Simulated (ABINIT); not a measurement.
# FeS2 (Marcasite): Bethe-Salpeter spectra with ABINIT, part 2 of 3

Aim: follow the lowest exciton of FeS2 (Marcasite) as the mesh is refined.

ABINIT 10.8.3; PBE and many-body steps on it, plane waves. Known limits of the many-body steps: not at the basis limit; no spin polarisation; d states lean on the start; coarse k mesh; bindings not settled in the k mesh.

So far. Step 5 (Excitons): The lowest state lies at 0.806 eV, 0.325 eV under the direct gap. Step 6 (Triplet (no exchange term)): The lowest triplet lies at 0.793 eV; without spin-orbit coupling triplets are dark, so no spectrum is read.

The database entry behind the starting cell differs from later determinations by our own check (an axis about 0.6 % short against later determinations), so it need not match the best structure at ambient conditions.

### Step 7. Beyond Tamm-Dancoff

Level of this step: Bethe-Salpeter equation on PBE with a scissors shift, plane waves, norm-conserving pseudopotentials (ABINIT).

The input, run.abi:

```
acell 3*1.0 Angstrom
rprim 
  4.440000000000 0.000000000000 0.000000000000
  0.000000000000 5.390000000000 0.000000000000
  0.000000000000 0.000000000000 3.370000000000
ntypat 2
znucl 26 16
natom 6
typat 1 1 2 2 2 2
xred 
  0.000000000000 0.000000000000 0.000000000000
  0.500000000000 0.500000000000 0.500000000000
  0.203000000000 0.375000000000 0.000000000000
  0.297000000000 0.875000000000 0.500000000000
  0.797000000000 0.625000000000 0.000000000000
  0.703000000000 0.125000000000 0.500000000000
pp_dirpath "pseudos"
pseudos "Fe.upf, S.upf"
ecut 41
ngkpt 4 2 4
nshiftk 1
shiftk 0 0 0
kptopt 1
chksymbreak 0
istwfk *1
occopt 1
irdwfk 1
optdriver 99
bs_calctype 1
mbpt_sciss -0.041 eV
bs_loband 23
nband 34
bs_exchange_term 1
bs_coulomb_term 11
bs_coupling 1
bs_algorithm 1
bs_freq_mesh 0 5 0.05 eV
zcut 0.15 eV
ecuteps 3.6
ecutwfn 20.5
inclvkb 2
irdscr 1
indata_prefix "in"
outdata_prefix "out"
tmpdata_prefix "tmp"
```

Started as:

```
$ OMP_NUM_THREADS=1 mpirun -n 8 abinit run.abi > log
```

Numbers of over 12 decimals in the logs are rounded to 6 here.

The program printed:

```text
.Version 10.8.3 of ABINIT. v10.8.2 released Aug 2026.

 Symmetries : space group Pn n m (# 58); Bravais oP (primitive ortho.)
[... echo of the input left out ...]
== DATASET  1 ==================================================================
-   mpi_nproc: 8, omp_nthreads: 1 (-1 if OMP is not activated)

--- !DatasetInfo
iteration_state: {dtset: 1, }
dimensions: {natom: 6, nkpt: 18, mband: 34, nsppol: 1, nspinor: 1, nspden: 1, mpw: 2452, }
cutoff_energies: {ecut:  20.5, pawecutdg:  -1.0, }
electrons: {nelect:   5.60000000E+01, charge:   0.00000000E+00, occopt:   1.00000000E+00, tsmear:   1.00000000E-02, }

 Exciton: Calculation of dielectric properties by solving the Bethe-Salpeter equation
 in frequency domain and reciprocal space on a transitions basis set.
 Based on a program developed by L. Reining, V. Olevano, F. Sottile,
 S. Albrecht, and G. Onida. Incorporated in ABINIT by M. Giantomassi.

.Using double precision arithmetic ; gwpc =  8

[... cell and pseudopotentials left out ...]
--------------------------------------------------------------------------------

 ==== K-mesh for the wavefunctions ====
 Number of points in the irreducible wedge :    18
[... list of points left out ...]
 Together with  8 symmetry operations and time-reversal symmetry
 yields    32 points in the full Brillouin Zone.

 ==== Q-mesh for the screening function ====
 Number of points in the irreducible wedge :    18
[... list of points left out ...]
 Together with  8 symmetry operations and time-reversal symmetry
 yields    32 points in the full Brillouin Zone.

 vcoul_init : cutoff-mode = AUXILIARY_FUNCTION
 q-points for optical limit:   1
     1)      0.000010    0.000020    0.000030
 setmesh: FFT mesh size selected  =    30x   32x   24
[...]
q = (  0.000000  0.000000  1.013559) [r.l.u.]
 q = (  1.335371  0.000000  0.000000) [r.l.u.]
 q = (  0.000000  1.621092  0.000000) [r.l.u.]
 q = (  0.000000  0.000000  1.013559) [r.l.u.]
 Number of electrons calculated from density =   55.8706; Expected =   56.0000
 average of density, n =  0.102656
 r_s =    1.3249
 omega_plasma =   30.9064 [eV]

. Writing resonant excitonic Hamiltonian on file out_BSR; file size=   0.01 [Gb].
. Writing coupling excitonic Hamiltonian on file out_BSC; file size=   0.01 [Gb].
. Direct diagonalization of the full excitonic Hamiltonian, Matrix size= 2304
. Using LAPACK sequential version to solve FHv = ev with H positive definite.
 First excitonic eigenvalue:    0.81 [eV].
 Last  excitonic eigenvalue:    9.12 [eV].

 GW  direct gap       1.13  0.00 [eV]
 EXC direct gap       0.81  0.00 [eV]
 EXC binding energy   0.32  0.00 [eV]

 Excitonic eigenvalues up to the GW energy gap [eV]
*** (  0.81  0.00)
*** (  0.82  0.00)
*** (  0.99  0.00)
[...]
*** (  1.12  0.00)
*** (  1.12  0.00)

 Macroscopic dielectric function:
 omega [eV] <KS_RPA_nlf>  <GW_RPA_nlf>  <BSE>
   0.0000  14.8783   0.0000  15.1483   0.0000  16.3318   0.0000
   0.0500  14.8866   0.0512  15.1571   0.0550  16.3439   0.0760
   0.1000  14.9114   0.1030  15.1837   0.1107  16.3802   0.1531
[...]
0.4000  15.4356   0.4607  15.7475   0.4990  17.1624   0.7182
   0.4500  15.5943   0.5361  15.9190   0.5821  17.4051   0.8488

 Writing KS-RPA macroscopic dielectric function without local fields to file: out_RPA_NLF_MDF
 Writing GW-RPA macroscopic dielectric function without local fields to file: out_GW_NLF_MDF
 Writing EXC Macroscopic dielectric function to file: out_EXC_MDF

== END DATASET(S) ==============================================================
================================================================================

 -outvars: echo values of variables after computation  --------
           etotal      0.0000000000E+00
            nband          34
             nkpt          18
          spgroup          58
 [... the other variables as echoed above ...]

 Calculation completed.
```

Elapsed: 89 s, on 8 MPI ranks of Intel Xeon 6975P-C (Granite Rapids), shared host; peak memory 1.4 GiB; 12 min of CPU time.

Numbers from this step:

| Quantity | Value |
| --- | --- |
| direct gap of the transition levels | 1.131 eV |
| transitions in the window | 1152 |
| lowest state | 0.81 eV |
| binding of the lowest state below the direct gap | 0.3206 eV |
| Coulomb term of one mesh cell | 0.1533 eV |

The lowest state lies at 0.810 eV, 0.321 eV under the direct gap.

Mean over the three Cartesian directions of q; broadening 0.15 eV; transition window only. Limits: finite bands, cutoff and mesh; no spin polarisation; d states lean on the start; coarse k mesh. ε₂ against photon energy; read off at these points:

```tsv
photon energy (eV)	BSE	no electron-hole interaction	Kohn-Sham, no shift
0.00	0	0	0
0.15	0.233	0.168	0.156
0.25	0.404	0.288	0.267
0.40	0.718	0.499	0.461
0.55	1.17	0.778	0.712
0.70	1.96	1.20	1.08
0.80	2.92	1.63	1.45
0.95	6.18	2.82	2.40
1.10	12.9	5.85	4.70
1.15	13.8	7.74	6.16
1.20	13.6	10.1	8.15
1.35	12.4	13.1	13.1
1.50	11.6	12.2	12.7
1.60	12.3	11.1	11.5
1.75	15.2	12.0	11.4
1.90	17.5	14.4	14.0
2.05	22.0	16.9	15.8
2.15	22.0	19.8	18.6
2.30	21.0	20.7	21.0
2.45	24.0	20.6	20.2
2.50	24.5	21.7	20.7
2.55	24.2	23.3	22.0
2.70	21.7	25.0	25.3
2.85	19.7	22.4	23.2
2.95	18.8	21.2	21.6
3.10	16.5	20.0	20.6
3.25	13.8	17.8	18.4
3.40	10.2	15.2	16.0
3.50	8.43	12.6	13.7
3.65	6.65	9.56	10.1
3.80	4.80	7.59	8.21
3.90	3.76	6.16	6.72
4.05	2.64	4.34	4.81
4.20	2.01	3.01	3.29
4.30	1.90	2.48	2.68
4.45	1.92	2.25	2.23
4.60	1.20	2.01	2.19
4.75	0.754	1.18	1.37
4.85	0.608	0.880	0.984
5.00	0.474	0.638	0.690
```

### Step 8. Model screening

Edit run.abi of step 7 so:

```diff
@@ -30,9 +30,9 @@
 mbpt_sciss -0.041 eV
-bs_loband 23
-nband 34
+bs_loband 20
+nband 36
 bs_exchange_term 1
-bs_coulomb_term 11
-bs_coupling 1
-bs_algorithm 1
-bs_freq_mesh 0 5 0.05 eV
+bs_coulomb_term 21
+bs_coupling 0
+bs_algorithm 2
+bs_freq_mesh 0 7 0.05 eV
 zcut 0.15 eV
@@ -41,3 +41,6 @@
 inclvkb 2
-irdscr 1
+mdf_epsinf 19.45
+irdden 1
+bs_haydock_niter 300
+bs_haydock_tol -0.02 0
 indata_prefix "in"
```

The program printed:

```text
.Version 10.8.3 of ABINIT. v10.8.2 released Aug 2026.

 Symmetries : space group Pn n m (# 58); Bravais oP (primitive ortho.)
[... echo of the input left out ...]
== DATASET  1 ==================================================================
-   mpi_nproc: 8, omp_nthreads: 1 (-1 if OMP is not activated)

--- !DatasetInfo
iteration_state: {dtset: 1, }
dimensions: {natom: 6, nkpt: 18, mband: 36, nsppol: 1, nspinor: 1, nspden: 1, mpw: 2452, }
cutoff_energies: {ecut:  20.5, pawecutdg:  -1.0, }
[...]
0.0500  18.3925   0.0537  18.6936   0.0576  20.5332   0.0811
   0.1000  18.4186   0.1080  18.7215   0.1159  20.5722   0.1634
[...]
0.4000  18.9679   0.4811  19.3111   0.5200  21.4110   0.7629
   0.4500  19.1338   0.5591  19.4900   0.6058  21.6696   0.9006

== END DATASET(S) ==============================================================
================================================================================

 -outvars: echo values of variables after computation  --------
           etotal      0.0000000000E+00
            nband          36
             nkpt          18
          spgroup          58
 [... the other variables as echoed above ...]

 Calculation completed.
```

It took 66 s on 8 MPI ranks; peak memory 1.7 GiB.

This step gave:

* direct gap of the transition levels: 1.131 eV
* transitions in the window: 2304
* Coulomb term of one mesh cell: 0.1533 eV

### Step 9. Empty states on the mesh, 4×4×4 mesh, 46 bands

This step: DFT, PBE, plane waves, norm-conserving pseudopotentials.

Edit run.abi of step 8 so:

```diff
@@ -19,28 +19,15 @@
 ecut 41
-ngkpt 4 2 4
+ngkpt 4 4 4
 nshiftk 1
-shiftk 0 0 0
-kptopt 1
+shiftk 0.11 0.21 0.31
+kptopt 3
 chksymbreak 0
+iscf -2
+irdden 1
 istwfk *1
-occopt 1
-irdwfk 1
-optdriver 99
-bs_calctype 1
-mbpt_sciss -0.041 eV
-bs_loband 20
-nband 36
-bs_exchange_term 1
-bs_coulomb_term 21
-bs_coupling 0
-bs_algorithm 2
-bs_freq_mesh 0 7 0.05 eV
-zcut 0.15 eV
-ecuteps 3.6
-ecutwfn 20.5
-inclvkb 2
-mdf_epsinf 19.45
-irdden 1
-bs_haydock_niter 300
-bs_haydock_tol -0.02 0
+nband 46
+nbdbuf 4
+tolwfr 1e-09
+nstep 60
+prtvol 0
 indata_prefix "in"
```

The program printed:

```text
.Version 10.8.3 of ABINIT. v10.8.2 released Aug 2026.

 Symmetries : space group Pn n m (# 58); Bravais oP (primitive ortho.)
[... echo of the input left out ...]
== DATASET  1 ==================================================================
-   mpi_nproc: 8, omp_nthreads: 1 (-1 if OMP is not activated)

--- !DatasetInfo
iteration_state: {dtset: 1, }
dimensions: {natom: 6, nkpt: 64, mband: 46, nsppol: 1, nspinor: 1, nspden: 1, mpw: 6857, }
cutoff_energies: {ecut:  41.0, pawecutdg:  -1.0, }
[...]
0.31548    0.31735    0.32622    0.33004    0.39269    0.39918    0.44317    0.45491
   0.45984    0.47728    0.54999    0.56434    0.60921    0.63937    0.65896    0.67564
   0.68899    0.71285    0.73791    0.75532    0.78745    0.82463
 prteigrs : prtvol=0 or 1, do not print more k-points.

== END DATASET(S) ==============================================================
================================================================================

 -outvars: echo values of variables after computation  --------
            nband          46
             nkpt          64
          spgroup          58
 [... the other variables as echoed above ...]

 Calculation completed.
```

The job ended after 50 s (8 MPI ranks; peak memory 0.92 GiB).

Numbers from this step:

```
gap                                                           : 0.8675 eV
k of the valence top                                          : 0.2775, 0.0525, -0.1725
k of the conduction bottom                                    : 0.0275, -0.4475, -0.4225
least direct gap                                              : 1.091 eV
k points computed                                             : 64
lowest point of the top converged band, above the valence top : 8.913 eV
```

On this mesh the gap is 0.867 eV.

### Step 10. Denser, shifted k mesh (4×4×4)

This step: Bethe-Salpeter equation on PBE with a scissors shift, plane waves, norm-conserving pseudopotentials.

Edit run.abi of step 9 so:

```diff
@@ -24,10 +24,23 @@
 chksymbreak 0
-iscf -2
+istwfk *1
+occopt 1
+irdwfk 1
+optdriver 99
+bs_calctype 1
+mbpt_sciss -0.041 eV
+bs_loband 16
+nband 36
+bs_exchange_term 1
+bs_coulomb_term 21
+bs_coupling 0
+bs_algorithm 2
+bs_freq_mesh 0 7 0.05 eV
+zcut 0.15 eV
+ecuteps 3
+ecutwfn 20.5
+inclvkb 2
+mdf_epsinf 19.45
 irdden 1
-istwfk *1
-nband 46
-nbdbuf 4
-tolwfr 1e-09
-nstep 60
-prtvol 0
+bs_haydock_niter 300
+bs_haydock_tol -0.02 0
 indata_prefix "in"
```

The program printed:

```text
.Version 10.8.3 of ABINIT. v10.8.2 released Aug 2026.

 Symmetries : space group Pn n m (# 58); Bravais oP (primitive ortho.)
[... echo of the input left out ...]
== DATASET  1 ==================================================================
-   mpi_nproc: 8, omp_nthreads: 1 (-1 if OMP is not activated)

--- !DatasetInfo
iteration_state: {dtset: 1, }
dimensions: {natom: 6, nkpt: 64, mband: 36, nsppol: 1, nspinor: 1, nspden: 1, mpw: 2431, }
cutoff_energies: {ecut:  20.5, pawecutdg:  -1.0, }
[...]
0.0500  19.4477   0.0529  19.7514   0.0567  22.1531   0.0848
   0.1000  19.4734   0.1064  19.7789   0.1141  22.1935   0.1709
[...]
0.4000  20.0142   0.4749  20.3593   0.5138  23.0478   0.8054
   0.4500  20.1777   0.5526  20.5355   0.5995  23.3127   0.9500

== END DATASET(S) ==============================================================
================================================================================

 -outvars: echo values of variables after computation  --------
           etotal      0.0000000000E+00
            nband          36
             nkpt          64
          spgroup          58
 [... the other variables as echoed above ...]

 Calculation completed.
```

The job ended after 5.6 min (8 MPI ranks; peak memory 3.5 GiB; 45 min of CPU time).

This step gave:

- direct gap of the transition levels: 1.050 eV
- transitions in the window: 6656
- Coulomb term of one mesh cell: 0.1216 eV

### Step 11. Empty states on the mesh, 4×4×6 mesh, 46 bands

This step: DFT, PBE, plane waves, norm-conserving pseudopotentials.

Edit run.abi of step 10 so:

```diff
@@ -19,3 +19,3 @@
 ecut 41
-ngkpt 4 4 4
+ngkpt 4 4 6
 nshiftk 1
@@ -24,23 +24,10 @@
 chksymbreak 0
+iscf -2
+irdden 1
 istwfk *1
-occopt 1
-irdwfk 1
-optdriver 99
-bs_calctype 1
-mbpt_sciss -0.041 eV
-bs_loband 16
-nband 36
-bs_exchange_term 1
-bs_coulomb_term 21
-bs_coupling 0
-bs_algorithm 2
-bs_freq_mesh 0 7 0.05 eV
-zcut 0.15 eV
-ecuteps 3
-ecutwfn 20.5
-inclvkb 2
-mdf_epsinf 19.45
-irdden 1
-bs_haydock_niter 300
-bs_haydock_tol -0.02 0
+nband 46
+nbdbuf 4
+tolwfr 1e-09
+nstep 60
+prtvol 0
 indata_prefix "in"
```

The program printed:

```text
.Version 10.8.3 of ABINIT. v10.8.2 released Aug 2026.

 Symmetries : space group Pn n m (# 58); Bravais oP (primitive ortho.)
[... echo of the input left out ...]
== DATASET  1 ==================================================================
-   mpi_nproc: 8, omp_nthreads: 1 (-1 if OMP is not activated)

--- !DatasetInfo
iteration_state: {dtset: 1, }
dimensions: {natom: 6, nkpt: 96, mband: 46, nsppol: 1, nspinor: 1, nspden: 1, mpw: 6856, }
cutoff_energies: {ecut:  41.0, pawecutdg:  -1.0, }
[...]
0.31572    0.31804    0.32117    0.32861    0.39078    0.39876    0.44401    0.45702
   0.46426    0.47952    0.54553    0.56181    0.61603    0.63158    0.65369    0.67567
   0.68500    0.72534    0.72962    0.75785    0.78071    0.82860
 prteigrs : prtvol=0 or 1, do not print more k-points.

== END DATASET(S) ==============================================================
================================================================================

 -outvars: echo values of variables after computation  --------
            nband          46
             nkpt          96
          spgroup          58
 [... the other variables as echoed above ...]

 Calculation completed.
```

It took 74 s on 8 MPI ranks; peak memory 1.1 GiB; 9.8 min of CPU time.

This step gave:

* gap: 0.8332 eV
* k of the valence top: 0.0275, -0.4475, 0.2183
* k of the conduction bottom: 0.0275, -0.4475, -0.4483
* least direct gap: 1.093 eV
* k points computed: 96
* lowest point of the top converged band, above the valence top: 8.851 eV

On this mesh the gap is 0.833 eV.

### Step 12. Denser, shifted k mesh (4×4×6)

This step: Bethe-Salpeter equation on PBE with a scissors shift, plane waves, norm-conserving pseudopotentials.

Edit run.abi of step 11 so:

```diff
@@ -24,10 +24,23 @@
 chksymbreak 0
-iscf -2
+istwfk *1
+occopt 1
+irdwfk 1
+optdriver 99
+bs_calctype 1
+mbpt_sciss -0.041 eV
+bs_loband 20
+nband 36
+bs_exchange_term 1
+bs_coulomb_term 21
+bs_coupling 0
+bs_algorithm 2
+bs_freq_mesh 0 7 0.05 eV
+zcut 0.15 eV
+ecuteps 3
+ecutwfn 20.5
+inclvkb 2
+mdf_epsinf 19.45
 irdden 1
-istwfk *1
-nband 46
-nbdbuf 4
-tolwfr 1e-09
-nstep 60
-prtvol 0
+bs_haydock_niter 300
+bs_haydock_tol -0.02 0
 indata_prefix "in"
```

The program printed:

```text
.Version 10.8.3 of ABINIT. v10.8.2 released Aug 2026.

 Symmetries : space group Pn n m (# 58); Bravais oP (primitive ortho.)
[... echo of the input left out ...]
== DATASET  1 ==================================================================
-   mpi_nproc: 8, omp_nthreads: 1 (-1 if OMP is not activated)

--- !DatasetInfo
iteration_state: {dtset: 1, }
dimensions: {natom: 6, nkpt: 96, mband: 36, nsppol: 1, nspinor: 1, nspden: 1, mpw: 2439, }
cutoff_energies: {ecut:  20.5, pawecutdg:  -1.0, }
[...]
0.0500  18.2676   0.0539  18.5669   0.0579  20.6540   0.0844
   0.1000  18.2938   0.1084  18.5949   0.1165  20.6943   0.1701
[...]
0.4000  18.8454   0.4870  19.1882   0.5281  21.5620   0.8046
   0.4500  19.0127   0.5676  19.3689   0.6174  21.8316   0.9545

== END DATASET(S) ==============================================================
================================================================================

 -outvars: echo values of variables after computation  --------
           etotal      0.0000000000E+00
            nband          36
             nkpt          96
          spgroup          58
 [... the other variables as echoed above ...]

 Calculation completed.
```

Wall time 6.3 min (8 MPI ranks); peak memory 4 GiB.

Numbers from this step:

```yaml
direct_gap_of_the_transition_levels: 1.052 eV
transitions_in_the_window: 6912
coulomb_term_of_one_mesh_cell: 0.1063 eV
```

Mean over the three Cartesian directions of q; broadening 0.15 eV; transition window only. Limits: finite bands, cutoff and mesh; no spin polarisation; d states lean on the start; exciton not shown settled in the k mesh. Table of ε₂ by photon energy; read off at these points:

```tsv
photon energy (eV)	BSE	no electron-hole interaction	Kohn-Sham, no shift
0.000	0	0	0
0.250	0.450	0.304	0.282
0.500	1.13	0.717	0.657
0.750	2.85	1.54	1.36
1.000	9.27	4.47	3.65
1.250	11.0	9.18	8.86
1.500	13.0	10.0	9.92
1.750	17.5	13.3	12.7
2.000	25.4	18.4	17.1
2.150	27.0	22.2	21.4
2.250	26.5	23.8	23.3
2.350	25.6	24.2	24.2
2.500	25.3	23.7	23.8
2.750	22.6	23.8	23.9
3.000	18.9	20.9	21.4
3.250	16.6	17.9	18.3
3.500	15.6	15.9	16.1
3.750	13.9	15.4	15.6
4.000	11.4	13.6	13.8
4.250	8.90	11.7	12.1
4.500	7.54	9.20	9.47
4.750	6.44	8.54	8.67
5.000	5.58	7.67	7.81
5.250	4.24	6.42	6.68
5.500	3.21	4.80	5.04
5.750	2.65	3.86	3.99
6.000	2.59	3.25	3.32
6.250	2.48	2.99	3.03
6.500	2.42	2.70	2.74
6.750	2.44	2.73	2.74
```

[end of part 2 of 3]

[Paths, hosts, dates, memory and timing lines, banners, echoed tables and standing remarks are left out of the program output.]

[Logs are printed without paths, hosts, clocks, repeated set-up lines and the standing remarks that a program may print on its own settings, such as how far it seeks lower states.]

[Runs of the session that timed out or met a known fault of the program may be left out.]

[Hosts, paths, dates, database ids (printed as entryN), source tags and the programs' standing remarks are cut or masked in the printed files.]

[G0W0 gaps are taken among the corrected bands and points alone; a level outside them can change the order at an edge.]

[Where the unnamed code stands beside ABINIT at settings called matched, ABINIT's density can come from a denser mesh and the files from another edition; pairs whose starting gaps differed by over 0.03 eV were left out, so agreement reads better than it is.]
